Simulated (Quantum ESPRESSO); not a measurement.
# O K edge and coordination

What changes at the O K edge between sites of different coordination?

Each spectrum comes from a core-hole supercell calculation (Quantum ESPRESSO XSpectra, LDA, full core hole (charged cell), supercells with 6.7 to 6.8 Å between holes, Lorentzian half width 0.4 eV up to 4 eV, rising linearly to 1.75 eV at 25 eV (folded afterwards from narrower runs), without spin-orbit coupling). Logs are left out.

## (1) The absorbers

| crystal | absorber's surroundings | own zero (eV) | rising edge (eV) | first and strongest maxima up to 24 eV above its own zero, eV (height) |
| --- | --- | --- | --- | --- |
| Nd2SO2 (P-3m1) | 3 Nd at 2.33 Å and 1 Nd at 2.38 Å (distorted tetrahedral, site symmetry 3m) | 525.4 | 525.8 | 1.0 eV (1.30), 4.7 eV (2.04) and 10.1 eV (0.94) |
| Nd2O3 (P-3m1) | 6 Nd at 2.68 Å (octahedral, site symmetry -3m) | 525.9 | 526.2 | 1.1 eV (2.45), 2.5 eV (1.73), 4.6 eV (1.71) and 5.4 eV (1.78) |

The rising edge is the photon energy at which the scaled intensity first reaches 0.6 (total-energy differences plus the lowest empty eigenvalue of the charged cell, less 8.8 eV, the free-atom term for the hole's spin); it carries a common error. In the free atom LDA prices this hole about 4 eV below PBE, which is itself good to a few eV.

## (2) The spectra

Energy from 525.4 eV, the lowest zero; each curve has a mean of 1 over its first 20 eV:

| E (eV) | Nd2SO2 | Nd2O3 |
| --- | --- | --- |
| -2.00 | 0.08 | 0.08 |
| -1.25 | 0.12 | 0.11 |
| -0.50 | 0.21 | 0.17 |
| 0.25 | 0.60 | 0.34 |
| 1.00 | 1.29 | 1.03 |
| 1.75 | 0.84 | 2.44 |
| 2.50 | 1.35 | 1.60 |
| 3.25 | 1.64 | 1.56 |
| 4.00 | 1.79 | 1.26 |
| 4.75 | 2.02 | 1.60 |
| 5.50 | 1.28 | 1.67 |
| 6.25 | 0.98 | 1.60 |
| 7.00 | 0.87 | 0.97 |
| 7.75 | 0.86 | 0.75 |
| 8.50 | 0.83 | 0.82 |
| 9.25 | 0.89 | 0.76 |
| 10.00 | 0.94 | 0.60 |
| 10.75 | 0.93 | 0.55 |
| 11.50 | 0.94 | 0.59 |
| 12.25 | 0.90 | 0.64 |
| 13.00 | 0.86 | 0.68 |
| 13.75 | 0.83 | 0.71 |
| 14.50 | 0.78 | 0.75 |
| 15.25 | 0.77 | 0.76 |
| 16.00 | 0.80 | 0.72 |
| 16.75 | 0.79 | 0.73 |
| 17.50 | 0.78 | 0.79 |
| 18.25 | 0.78 | 0.86 |
| 19.00 | 0.78 | 0.87 |
| 19.75 | 0.76 | 0.86 |
| 20.50 | 0.74 | 0.85 |
| 21.25 | 0.73 | 0.82 |
| 22.00 | 0.73 | 0.77 |
| 22.75 | 0.74 | 0.71 |
| 23.50 | 0.73 | 0.64 |
| 24.25 | 0.72 | 0.58 |
| 25.00 | 0.72 | 0.53 |
| 25.75 | 0.72 | 0.49 |
| 26.50 | 0.72 | 0.47 |
| 27.25 | 0.72 | 0.47 |
| 28.00 | 0.71 | 0.49 |
| 28.75 | 0.69 | 0.52 |
| 29.50 | 0.67 | 0.56 |
| 30.25 | 0.64 | 0.60 |
| 31.00 | 0.62 | 0.64 |
| 31.75 | 0.59 | 0.67 |

## (3) Reading

After the best relative shift (up to 4 eV allowed) the shapes differ by 30 % r.m.s. (of the curve's own r.m.s. level). Between 0 and 20 eV on the axis shown, they part most near 1.8 eV, where Nd2O3 (P-3m1) is higher by 1.6. The rising edges span 0.3 eV, lowest for Nd2SO2 (P-3m1). A K edge sees empty p states on the absorber.

The run has no spin polarisation, although Nd can carry a moment. Lanthanide 4f electrons are frozen in the core. Lifetime broadening is put in by hand, and intensities beyond about 20 eV depend on it. Nd2O3 (P-3m1) has several inequivalent sites of the absorber; only the listed one is shown, while a measurement adds them all. The structures are entries of the Crystallography Open Database and the Materials Project (computed), used as given.

Measured cost of this study's runs, whether or not they are used above (LDA), on shared hosts:

| program | run | formula | atoms | k-mesh | cutoff | core hole | hardware | runs | wall time |
| --- | --- | --- | --- | --- | --- | --- | --- | --- | --- |
| Quantum ESPRESSO's pw.x | SCF | Nd2O3 | 5 | 8×8×5 | 50 Ry | – | 4 MPI ranks of AMD EPYC 9R14 (Zen 4) | 1 | 17 s |
| Quantum ESPRESSO's pw.x | SCF | Nd2O3 | 15 | 4×4×4 | 50 Ry | – | 4 MPI ranks of AMD EPYC 9R14 (Zen 4) | 1 | 99 s |
| Quantum ESPRESSO's ld1.x | pseudopotential | Nd2O3 | 15 | – | – | FCH | 1 thread of AMD EPYC 9R14 (Zen 4) | 1 | 0.96 s |
| Quantum ESPRESSO's pw.x | SCF | Nd2O3 | 15 | 4×4×4 | 50 Ry | FCH | 4 MPI ranks of AMD EPYC 9R14 (Zen 4) | 2 | 78 to 83 s each |
| Quantum ESPRESSO's xspectra.x | absorption spectrum | Nd2O3 | 15 | 4×4×4 | 50 Ry | FCH | 4 MPI ranks of AMD EPYC 9R14 (Zen 4) | 1 | 2.7 min |
| Quantum ESPRESSO's ld1.x | pseudopotential | Nd2O3 | 15 | – | – | HCH | 1 thread of AMD EPYC 9R14 (Zen 4) | 1 | 0.91 s |
| Quantum ESPRESSO's pw.x | SCF | Nd2SO2 | 5 | 8×8×4 | 50 Ry | – | 4 MPI ranks of Arm Neoverse V2 | 1 | 21 s |
| Quantum ESPRESSO's pw.x | SCF | Nd2SO2 | 15 | 3×3×3 | 50 Ry | – | 4 MPI ranks of Arm Neoverse V2 | 1 | 51 s |
| Quantum ESPRESSO's ld1.x | pseudopotential | Nd2SO2 | 15 | – | – | FCH | 1 thread of Arm Neoverse V2 | 1 | 0.61 s |
| Quantum ESPRESSO's pw.x | SCF | Nd2SO2 | 15 | 3×3×3 | 50 Ry | FCH | 4 MPI ranks of Arm Neoverse V2 | 1 | 52 s |
| Quantum ESPRESSO's xspectra.x | absorption spectrum | Nd2SO2 | 15 | 4×4×4 | 50 Ry | FCH | 4 MPI ranks of Arm Neoverse V2 | 1 | 2.6 min |

Each time is that of one step. Some steps read the files of earlier runs, which need not all be listed here.

[Hosts, paths, dates, database ids (printed as entryN), source tags and the programs' standing remarks are cut or masked in the printed files.]

[This study's Quantum ESPRESSO runs used version 7.5.]
